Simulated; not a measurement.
# The self-interstitial In_i (4-fold void) in In2O3 (R-3c) at charge +3

Aim: the structure, spin and electronic states of In_i (4-fold void) in In2O3 (R-3c) with charge +3. The model is a cell of 80 host atoms with 1 In put in.

Main program and level: unnamed code; plane-wave PAW DFT, r2SCAN; relaxation and single points of a defect supercell at fixed charge in a uniform background.

### 1. The structure

The cell holds 81 atoms: 33 In and 48 O. Cell: a = 11.607 Å, b = 11.607 Å, c = 11.607 Å, α = 56.7°, β = 56.7°, γ = 56.7°. It derives from In2O3 (space group R-3c). Nearest the centre at fractional (0.233, 0.310, 0.176): In81 at 0.00 Å, O9 at 1.93 Å, O5 at 1.93 Å, O6 at 1.93 Å, In3 at 1.93 Å, In1 at 2.49 Å, In24 at 2.53 Å, In12 at 2.69 Å. The cell carries charge +3.

Structure file:

```xyz
81
Lattice="5.5087 3.1804 9.7090 -5.5087 3.1804 9.7090 0.0000 -6.3609 9.7090" Properties=species:S:1:pos:R:3 pbc="T T T"
In    0.0000    0.0000    9.3634
In    0.0000    0.0000   12.4819
In    0.0000    0.0000    5.2001
In    0.0000    0.0000    2.0816
O    -1.9374   -0.1753    6.0681
O     0.8169    1.7655    6.0681
O     1.1205   -1.5902    6.0681
O     1.9374    0.1753    8.4954
O    -1.1205    1.5902    8.4954
O    -0.8169   -1.7655    8.4954
In    0.0000   -3.1804   14.2179
In    0.0000   -3.1804   17.3364
In    0.0000   -3.1804   10.0546
In    0.0000   -3.1804    6.9361
O    -1.9374   -3.3557   10.9226
O     0.8169   -1.4149   10.9226
O     1.1205   -4.7707   10.9226
O     1.9374   -3.0052   13.3499
O    -1.1205   -1.5902   13.3499
O    -0.8169   -4.9460   13.3499
In   -2.7543    1.5902   14.2179
In   -2.7543    1.5902   17.3364
In   -2.7543    1.5902   10.0546
In   -2.7543    1.5902    6.9361
O    -4.6918    1.4149   10.9226
O    -1.9374    3.3557   10.9226
O    -1.6338    0.0000   10.9226
O    -0.8169    1.7655   13.3499
O    -3.8749    3.1804   13.3499
O    -3.5713   -0.1753   13.3499
In   -2.7543   -1.5902   19.0724
In   -2.7543   -1.5902   22.1909
In   -2.7543   -1.5902   14.9091
In   -2.7543   -1.5902   11.7906
O    -4.6918   -1.7655   15.7771
O    -1.9374    0.1753   15.7771
O    -1.6338   -3.1804   15.7771
O    -0.8169   -1.4149   18.2044
O    -3.8749    0.0000   18.2044
O    -3.5713   -3.3557   18.2044
In    2.7543    1.5902   14.2179
In    2.7543    1.5902   17.3364
In    2.7543    1.5902   10.0546
In    2.7543    1.5902    6.9361
O     0.8169    1.4149   10.9226
O     3.5713    3.3557   10.9226
O     3.8749    0.0000   10.9226
O     4.6918    1.7655   13.3499
O     1.6338    3.1804   13.3499
O     1.9374   -0.1753   13.3499
In    2.7543   -1.5902   19.0724
In    2.7543   -1.5902   22.1909
In    2.7543   -1.5902   14.9091
In    2.7543   -1.5902   11.7906
O     0.8169   -1.7655   15.7771
O     3.5713    0.1753   15.7771
O     3.8749   -3.1804   15.7771
O     4.6918   -1.4149   18.2044
O     1.6338    0.0000   18.2044
O     1.9374   -3.3557   18.2044
In    0.0000    3.1804   19.0724
In    0.0000    3.1804   22.1909
In    0.0000    3.1804   14.9091
In    0.0000    3.1804   11.7906
O    -1.9374    3.0052   15.7771
O     0.8169    4.9460   15.7771
O     1.1205    1.5902   15.7771
O     1.9374    3.3557   18.2044
O    -1.1205    4.7707   18.2044
O    -0.8169    1.4149   18.2044
In    0.0000    0.0000   23.9269
In    0.0000    0.0000   27.0454
In    0.0000    0.0000   19.7636
In    0.0000    0.0000   16.6451
O    -1.9374   -0.1753   20.6316
O     0.8169    1.7655   20.6316
O     1.1205   -1.5902   20.6316
O     1.9374    0.1753   23.0589
O    -1.1205    1.5902   23.0589
O    -0.8169   -1.7655   23.0589
In   -0.4264    0.6048    6.9855
```

Known beforehand: the electronic dielectric constant, (5.22, 5.22, 4.98), and the static one, (12.14, 12.14, 15.15), computed on the host (DFPT, PBEsol, on the r2SCAN cell), and a cell off the functional's own equilibrium shifts the ionic part.

The cell's shortest repeat is 11.0 Å.

### 2. Relaxation, r2SCAN

Each atom starts 0.05 Å or so off its site in a random direction. Forces are taken at one point at (¼, ¼, ¼). The cell holds 3 electrons fewer than the neutral one, with a uniform background that keeps it neutral on the whole.

The input, qp3.relax/input.yaml:

```yaml
crystal:
  lattice:
    - [2.75434774, 1.59022343, 4.85449674]
    - [-2.75434774, 1.59022343, 4.85449674]
    - [0.0, -3.1804468, 4.85449676]
  atoms:
    - { symbol: In, position: [0.64293421, 0.64293421, 0.64293421] }
    - { symbol: In, position: [0.85706579, 0.85706579, 0.85706579] }
    - { symbol: In, position: [0.35706579, 0.35706579, 0.35706579] }
    - { symbol: In, position: [0.14293421, 0.14293421, 0.14293421] }
    - { symbol: O, position: [0.04658888, 0.75, 0.45341112] }
    - { symbol: O, position: [0.75, 0.45341112, 0.04658888] }
    - { symbol: O, position: [0.45341112, 0.04658888, 0.75] }
    - { symbol: O, position: [0.95341112, 0.25, 0.54658888] }
    - { symbol: O, position: [0.54658888, 0.95341112, 0.25] }
    - { symbol: O, position: [0.25, 0.54658888, 0.95341112] }
  supercell: [2, 2, 2]
  defects:
    - { interstitial: { symbol: In, position: [0.232823, 0.310221, 0.176441] } }
total_charge: 3
basis:
  ecutwfc: 500
  xc_grid: 2
hamiltonian:
  xc: r2scan
  pseudopotentials: { kind: paw, paw: { folder: soft_1 } }
kpoints:
  mp_grid: { grid: [1, 1, 1], shift: [0.25, 0.25, 0.25] }
scf:
  occupations: { method: fixed }
  max_iter: 100
output:
  forces: true
  charged_corrections:
    epsilon: [5.22, 5.22, 4.98]
    static_epsilon: [12.14, 12.14, 15.15]
relax:
  f_tol: 0.02
  max_steps: 80
  random_displacement: { amplitude: 0.05, seed: 7376 }
checkpoint:
  write: "../qp3.relax.run"
  compress: false
  write_wavefunctions: true
  write_every: 100000
```

Launch:

```console
$ dft run input.yaml --threads 4 --pin off --max-ram 15073MiB --backend cpu --events-out ev --progress --plain --runs-dir out
```

Numbers of over 12 decimals in the logs are rounded to 6 here.

The program printed:

```text
[... repeated set-up lines and file paths are left out, and long positions are rounded to six places ...]
Engine: dft, aarch64-unknown-linux-gnu
Pseudopotentials: kind: paw
Pseudopotential: In, paw, valence charge 13, recommended cutoff 500 eV (meta_gga), soft_1/In.paw
Pseudopotential: O, paw, valence charge 6, recommended cutoff 500 eV (meta_gga), soft_1/O.paw
Functional definition: r2SCAN
  parameter k0 = 0.174
  parameter k1 = 0.065
  parameter a1 = 4.9479
  exchange = r2scan_x(k0 = k0, k1 = k1, a1 = a1)
  correlation = r2scan_c
Crystal: 81 atoms, lattice volume = 1020.616 Å³
Basis set: ecut = 500 eV, 25859 PW (Γ), exchange–correlation on 180×180×180 points (8 copies of the dense FFT grid, shifted against one another)
Bands: 438, of which v1, the nominal top of the filled ones, is band 357 counted from 1 (356 counted from 0)
Symmetry: 1 space group operations
k-points: 1
Non-local potential: In, projectors of the file, l = 0: 2, l = 1: 2, l = 2: 2, l = 3: 1
Non-local potential: O, projectors of the file, l = 0: 2, l = 1: 2, l = 2: 1
PAW form: soft (Blöchl's): semilocal exchange-correlation on the pseudo side does not see the compensation charge
PAW frozen core: In, regenerated for the run's functional (the file was generated under x = pbe(κ = 0.804, μ = 0.219515), c = pbe(β = 0.066725))
PAW frozen core: O, regenerated for the run's functional (the file was generated under x = pbe(κ = 0.804, μ = 0.219515), c = pbe(β = 0.066725))
PAW one-centre angular grid: In, 590 points (default); XC on 160 Gauss nodes
PAW one-centre angular grid: O, 302 points (default); XC on 160 Gauss nodes
Initial density: superposition of atomic densities (chi_scale 0.1, normalization cell, long waves kept (reshape's long-wave potential 0.39 eV rms))
Initial wavefunctions: pseudopotential atomic-orbital guess
Functional: x = r2scan, c = r2scan; τ floored in thin density (d = 2e-4 eV/Å³)
SCF iter   1: F=—  HF=-212533.288163 eV  |F-HF|=—  |Δ(HF+E_count)|=         —  Δρ=8.05e-2  dr2=4.99e1  dr2_τ=3.95e0  ethr=3.10e-3  ⟨swp⟩=4.0  Hψ=1503  notcnv=0  defer=79
preconditioner: auto → Resta (q_TF=auto, 2.571 Å⁻¹)  ε∞=4.0  [insulator: Δε(μ)=0.764 eV  Ē_g=17.927 eV  n_scr=294 (ndim 8)  ℏωp=31.1 eV  f_vac=0.000  ε∞_Penn≈4.0]
SCF iter   2: F=—  HF=-212524.423980 eV  |F-HF|=—  |Δ(HF+E_count)|=    8.86e0  Δρ=4.04e-2  dr2=1.17e1  dr2_τ=5.49e-1  ethr=3.10e-3  ⟨swp⟩=2.0  Hψ=828  notcnv=0  defer=79
SCF iter   3: F=—  HF=-212523.316139 eV  |F-HF|=—  |Δ(HF+E_count)|=    1.11e0  Δρ=9.84e-3  dr2=1.15e0  dr2_τ=1.09e-1  ethr=1.64e-3  ⟨swp⟩=2.0  Hψ=670  notcnv=0  defer=79
SCF iter   4: F=—  HF=-212523.201130 eV  |F-HF|=—  |Δ(HF+E_count)|=   1.15e-1  Δρ=4.36e-3  dr2=1.43e-1  dr2_τ=1.90e-2  ethr=1.61e-4  ⟨swp⟩=2.0  Hψ=822  notcnv=0  defer=79
SCF iter   5: F=—  HF=-212523.210085 eV  |F-HF|=—  |Δ(HF+E_count)|=   8.95e-3  Δρ=1.46e-3  dr2=1.86e-2  dr2_τ=1.61e-3  ethr=2.01e-5  ⟨swp⟩=2.0  Hψ=719  notcnv=0  defer=79
SCF iter   6: F=—  HF=-212523.212973 eV  |F-HF|=—  |Δ(HF+E_count)|=   2.89e-3  Δρ=1.02e-3  dr2=9.45e-3  dr2_τ=9.87e-4  ethr=2.60e-6  ⟨swp⟩=2.0  Hψ=719  notcnv=0  defer=79
SCF iter   7: F=—  HF=-212523.212968 eV  |F-HF|=—  |Δ(HF+E_count)|=   5.61e-6  Δρ=1.69e-4  dr2=2.44e-4  dr2_τ=2.73e-5  ethr=1.32e-6  ⟨swp⟩=2.0  Hψ=719  notcnv=0  defer=79
SCF iter   8: F=—  HF=-212523.213043 eV  |F-HF|=—  |Δ(HF+E_count)|=   7.58e-5  Δρ=1.05e-4  dr2=1.00e-4  dr2_τ=1.11e-5  ethr=3.41e-8  ⟨swp⟩=2.0  Hψ=718  notcnv=0  defer=79
SCF iter   9: F=-212523.213036 eV  HF=-212523.213038 eV  |F-HF|=2.76e-6  |Δ(HF+E_count)|=   4.96e-6  Δρ=2.85e-5  dr2=7.88e-6  dr2_τ=7.20e-7  ethr=1.40e-9  ⟨swp⟩=3.0  Hψ=1518  notcnv=0
SCF 1 converged in 9 iterations: F = -212523.213036 eV  dr2 = 7.88e-6
  greatest PAW one-centre occupation: 0.991 electrons in one spin orbital (limit 2), on the In atom at site 2 (counted from 0), in its partial waves of l = 2
relax step   1: F+E_penalty+E_count = -212523.21303562 eV  Δ(F+E_penalty+E_count) = +0.000e0 eV  max|allowed force component| = 2.138e1 eV/Å  Δτ_max = 0.0000 Å  (9 SCF iters, dr2 threshold 1.00e-5 eV, accepted)
[... the SCF cycles and remarks between the steps are left out from here to the last step ...]
relax step   2: F+E_penalty+E_count = -212529.38672435 eV  Δ(F+E_penalty+E_count) = -6.174e0 eV  max|allowed force component| = 6.821e0 eV/Å  Δτ_max = 0.1949 Å  (7 SCF iters, dr2 threshold 1.00e-4 eV, accepted)
relax step   3: F+E_penalty+E_count = -212533.65047256 eV  Δ(F+E_penalty+E_count) = -4.264e0 eV  max|allowed force component| = 2.290e0 eV/Å  Δτ_max = 0.1948 Å  (7 SCF iters, dr2 threshold 1.00e-4 eV, accepted)
relax step   4: F+E_penalty+E_count = -212534.98605855 eV  Δ(F+E_penalty+E_count) = -1.336e0 eV  max|allowed force component| = 1.628e0 eV/Å  Δτ_max = 0.1985 Å  (6 SCF iters, dr2 threshold 1.00e-4 eV, accepted)
relax step   5: F+E_penalty+E_count = -212535.78162276 eV  Δ(F+E_penalty+E_count) = -7.956e-1 eV  max|allowed force component| = 9.380e-1 eV/Å  Δτ_max = 0.2000 Å  (6 SCF iters, dr2 threshold 1.00e-4 eV, accepted)
relax step   6: F+E_penalty+E_count = -212536.08881319 eV  Δ(F+E_penalty+E_count) = -3.072e-1 eV  max|allowed force component| = 3.452e-2 eV/Å  Δτ_max = 0.1853 Å  (6 SCF iters, dr2 threshold 1.00e-4 eV, accepted)
relax step   7: F+E_penalty+E_count = -212536.08882460 eV  Δ(F+E_penalty+E_count) = -1.141e-5 eV  max|allowed force component| = 3.411e-2 eV/Å  Δτ_max = 0.0000 Å  (5 SCF iters, accepted)
SCF iter   1: F=—  HF=-212536.086928 eV  |F-HF|=—  |Δ(HF+E_count)|=         —  Δρ=4.39e-4  dr2=1.20e-3  dr2_τ=8.41e-3  ethr=1.96e-6  ⟨swp⟩=5.0  Hψ=984  notcnv=0  defer=79
SCF iter   2: F=—  HF=-212536.087815 eV  |F-HF|=—  |Δ(HF+E_count)|=   8.86e-4  Δρ=1.75e-4  dr2=1.63e-4  dr2_τ=1.64e-5  ethr=1.68e-7  ⟨swp⟩=2.0  Hψ=835  notcnv=0  defer=79
SCF iter   3: F=—  HF=-212536.087836 eV  |F-HF|=—  |Δ(HF+E_count)|=   2.09e-5  Δρ=5.35e-5  dr2=2.04e-5  dr2_τ=2.57e-6  ethr=2.28e-8  ⟨swp⟩=2.0  Hψ=593  notcnv=0  defer=76
SCF iter   4: F=—  HF=-212536.089401 eV  |F-HF|=—  |Δ(HF+E_count)|=   1.57e-3  Δρ=3.34e-5  dr2=9.62e-6  dr2_τ=1.14e-6  ethr=2.86e-9  ⟨swp⟩=2.0  Hψ=719  notcnv=0  defer=76
SCF iter   5: F=—  HF=-212536.089400 eV  |F-HF|=—  |Δ(HF+E_count)|=   1.02e-6  Δρ=6.55e-6  dr2=6.02e-7  dr2_τ=3.12e-8  ethr=1.35e-9  ⟨swp⟩=2.0  Hψ=719  notcnv=0  defer=76
SCF iter   6: F=-212536.089400 eV  HF=-212536.089400 eV  |F-HF|=1.09e-8  |Δ(HF+E_count)|=   3.75e-9  Δρ=2.47e-6  dr2=4.79e-8  dr2_τ=5.17e-9  ethr=1.40e-11  ⟨swp⟩=4.0  Hψ=1455  notcnv=0
SCF 8 converged in 6 iterations: F = -212536.089400 eV  dr2 = 4.79e-8
relax step   8: F+E_penalty+E_count = -212536.08940047 eV  Δ(F+E_penalty+E_count) = -5.759e-4 eV  max|allowed force component| = 1.239e-3 eV/Å  Δτ_max = 0.0046 Å  (6 SCF iters, accepted)
NSCF: frozen V_eff on 1 k-points
the band table was solved once a step of the walk had ended and its energy, with any forces and stress, was formed, with the checks that follow a solve (1705 applications of the Hamiltonian). They found nothing against the state; [...]
iter 1 solved again at ethr=6.73e-12 eV; its pass at ethr=3.10e-3 eV (dr2=4.80e-8 eV) is discarded
SCF iter   1: F=—  HF=-212536.089400 eV  |F-HF|=—  |Δ(HF+E_count)|=         —  Δρ=2.47e-6  dr2=4.78e-8  dr2_τ=5.16e-9  ethr=6.73e-12  ⟨swp⟩=1.0  Hψ=1216  notcnv=0
SCF iter   2: F=-212536.089400 eV  HF=-212536.089400 eV  |F-HF|=8.47e-9  |Δ(HF+E_count)|=   1.79e-8  Δρ=1.18e-6  dr2=1.25e-8  dr2_τ=1.05e-9  ethr=6.70e-12  ⟨swp⟩=3.0  Hψ=1107  notcnv=0
SCF 9 converged in 2 iterations: F = -212536.089400 eV  dr2 = 1.25e-8
NSCF: frozen V_eff on 1 k-points
the band table was solved once a step of the walk had ended and its energy, with any forces and stress, was formed, with the checks that follow a solve (1211 applications of the Hamiltonian). They found nothing against the state; [...]
SCF converged after 2 iterations
Free energy (F): -212536.089400 eV
Harris-Foulkes:  -212536.089400 eV  (|F-HF|=8.47e-9)
Internal energy: -212536.089400 eV  (E = F + TS)
E sigma→0 (E₀):  -212536.089400 eV
Fermi energy:    8.828663 eV
--- Per-component energies (eV) ---
  E_band       = -36.775138
  E_kinetic    = 15401.944859
  E_local      = -45519.659080  (includes V_loc(G=0)·N_el)
  E_nonlocal   = 13383.094375
  E_hartree    = 17982.341424
  E_xc         = -7669.787405
  E_vxc        = -7906.005436  (∫ρ·V_xc dr)
  E_paw        = -147855.115027  (= ΣΔE_a)
  E_vpaw       = -11870.080675  (= ΣTr[D̂ρ^β])
  E_aug_tail   = 0.009119  (compensation charges beyond the density's cutoff)
  E_vtau       = 509.238366  (kinetic-family band-sum trace: ∫τ·v_τ [+ j·A + Jᵃ·Aᵃ] dr)
  E_ewald      = -58289.247628
  E_core_change = 30.329962  (= ΣΔE_core)
  E_smearing   = -0.000000  (= −TS)
  E_closure    = -0.000000  (closes the sum)
  E_deformation_potential = 54.268204  (in the stress; not in F)
  Σ components = -212536.089400   (vs F -212536.089400, Δ=0.00e0)
--- Forces (eV/Å), atoms counted from 1 ---
  atom   1  In     0.00005083     0.00081470    -0.00011711
  atom   2  In     0.00041656    -0.00031117     0.00030903
  atom   3  In     0.00010093     0.00037730     0.00012086
  [... 1 atom left out ...]
  atom   5  O     -0.00125643    -0.00020610     0.00055483
  atom   6  O      0.00018433     0.00023909    -0.00002416
  [... 1 atom left out ...]
  atom   8  O      0.00047355    -0.00059167    -0.00050583
  atom   9  O     -0.00030169     0.00075746     0.00004502
  atom  10  O     -0.00086676    -0.00059721     0.00051927
  [... 1 atom left out ...]
  atom  12  In    -0.00035786    -0.00109753    -0.00003006
  [... 11 atoms left out ...]
  atom  24  In     0.00050423    -0.00092833    -0.00057361
  [... 56 atoms left out ...]
  atom  81  In     0.00076347    -0.00016815     0.00005700
  max |Σ_I F_I| component: 5.62e-4 eV/Å
--- Charged-cell corrections in eV (Makov–Payne, q = +3.000 e, ε = [12.140, 12.140, 15.150]) ---
  F (periodic)     = -212536.089400  (uncorrected; the corrections below are reported, never added to it)
  E_corr1          = +1.421996  (monopole, q²α_M/2ε̄L, of the cell on which ε is isotropic)
  F Makov-Payne    = -212534.667404  (F + E_corr1; no measured alignment; for a localised charge, not one spread in a band: unchecked)
  no potential alignment in this run, which stands beside a crystal: run the host's input off dft write-host-input, and read the two finished runs by dft place-levels (neither reads a slab, a wire or a sheet, whose cell leaves a vacuum)
--- Band table (eV) ---
  k-point 0: bands = ["-9.8303", "-9.5283", "-9.4070", "-9.3661", [... 430 left out ...] "19.9367", "20.1061", "20.2092", "20.2093"]
--- Relaxed structure (8 steps of the walk, 8 accepted, 0 SCFs on fresh bases) ---
  F+E_penalty+E_count = -212536.08940047 eV   max|allowed force component| = 1.239e-3 eV/Å
  atoms:
    - { symbol: In, position: [0.340424, 0.342070, 0.340086] }
    - { symbol: In, position: [0.439001, 0.440667, 0.438628] }
    - { symbol: In, position: [0.158425, 0.160070, 0.158063] }
    [... 1 atom left out ...]
    - { symbol: O, position: [0.041386, 0.364184, 0.215992] }
    - { symbol: O, position: [0.362546, 0.218038, 0.040997] }
    [... 1 atom left out ...]
    - { symbol: O, position: [0.457485, 0.137989, 0.282094] }
    - { symbol: O, position: [0.282475, 0.459138, 0.135951] }
    - { symbol: O, position: [0.136320, 0.284118, 0.457102] }
    [... 1 atom left out ...]
    - { symbol: In, position: [0.431270, 0.435863, 0.921767] }
    [... 11 atoms left out ...]
    - { symbol: In, position: [0.064660, 0.578372, 0.067222] }
    [... 56 atoms left out ...]
    - { symbol: In, position: [0.249431, 0.251101, 0.249035] }
```

It took 5.9 min on 4 threads of Arm Neoverse V2, shared host; peak memory 3.7 GiB; 23 min of CPU time.

Step by step:

| step | energy less that of the first step (eV) | largest force component (eV/Å) |
| --- | --- | --- |
| 1 | 0.0000 | 21.3796 |
| 2 | -6.1737 | 6.8215 |
| 3 | -10.4374 | 2.2900 |
| 4 | -11.7730 | 1.6284 |
| 5 | -12.5686 | 0.9380 |
| 6 | -12.8758 | 0.0345 |
| 7 | -12.8758 | 0.0341 |
| 8 | -12.8764 | 0.0012 |

The atoms that moved most (Å, from the sites as typed, ahead of the random displacement, the mean shift of all atoms taken out):

| atom | dx | dy | dz | length |
| --- | --- | --- | --- | --- |
| In81 | 0.421 | -0.597 | 0.293 | 0.787 |
| In3 | -0.005 | 0.007 | -0.573 | 0.573 |
| In1 | -0.005 | 0.007 | 0.565 | 0.565 |
| In4 | -0.005 | 0.007 | -0.325 | 0.325 |
| In2 | -0.005 | 0.008 | 0.318 | 0.318 |
| O48 | -0.127 | 0.007 | -0.232 | 0.265 |
| O20 | 0.056 | 0.113 | -0.232 | 0.264 |
| O27 | -0.067 | 0.113 | 0.225 | 0.260 |

The largest force component ends at 0.0012 eV/Å, within the tolerance of 0.02 eV/Å. The energy fell by 12.88 eV, counted from the randomly displaced start.

Neighbours of In81 at the end:

| atom | distance (Å) |
| --- | --- |
| O9 | 2.164 |
| O6 | 2.164 |
| O5 | 2.164 |
| O10 | 2.164 |
| O7 | 2.164 |
| O8 | 2.164 |
| In3 | 2.651 |
| In1 | 2.651 |

(Part 1 of 2 ends here.)

[Logs are printed without paths, hosts, clocks, repeated set-up lines and the standing remarks that a program may print on its own settings, such as how far it seeks lower states.]

[Hosts, paths, dates, database ids (printed as entryN), source tags and the programs' standing remarks are cut or masked in the printed files.]

[A defect's name tells the site on which it was built; relaxed atoms can leave that site.]

[For some hosts the program warned that the k-mesh of the response run may be too coarse for force constants and the static dielectric constant; such warnings are not shown here.]
